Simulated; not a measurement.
Entries from a set of simulations; values are calculated unless marked as measured.

```
Quasi-harmonic thermodynamics of BaO (Fm-3m)
1.0
     0.00000    2.71709    2.71709
     2.71709    0.00000    2.71709
     2.71709    2.71709    0.00000
Ba O
1 1
Direct
  0.00000 0.00000 0.00000
  0.50000 0.50000 0.50000
# method: DFT LDA, scalar-relativistic, plane waves, PAW; PAW set soft_1
# program: unnamed code
# settings of one run: cutoff 487.2 eV, 8×8×8 k-mesh, fixed occupations, search for lower states off, highest temperature 1200 K, 4×4×4 q-mesh, PAW set soft 1
# cost: 4 runs, 5 min in all on 8 threads of Arm Neoverse V1, shared host (the runs of this entry)
# notes: The database entry behind the starting cell differs from later determinations by our own check (about 0.7 % short). The program’s warnings: thermal expansion settings. Between 298.15 and 850 K the bulk modulus falls by 79 % and the Grüneisen parameter grows; in this range the quasi-harmonic approximation, which lacks anharmonicity at fixed volume, tends to overshoot.
# settings of these figures: LDA, 487.2 eV, k 8×8×8, q 4×4×4
# volume expansion coefficient at 298 K: 48.55 1e-6/K
# C_P at 298 K: 24.16 J/mol-atom/K
# entropy at 298 K: 36.84 J/mol-atom/K
# isothermal bulk modulus at 298 K: 73.45 GPa
# Grüneisen parameter at 298 K: 1.857
# volume at 298 K: 20.34 Å³/atom
# principal linear expansion coefficients at 298 K: 16.18, 16.18, 16.18 1e-6/K
```

[Logs are printed without paths, hosts, clocks, repeated set-up lines and the standing remarks that a program may print on its own settings, such as how far it seeks lower states.]

[Hosts, paths, dates, database ids (printed as entryN), source tags and the programs' standing remarks are cut or masked in the printed files.]

[A step with changed settings may run another functional than the one named; its input shows which.]
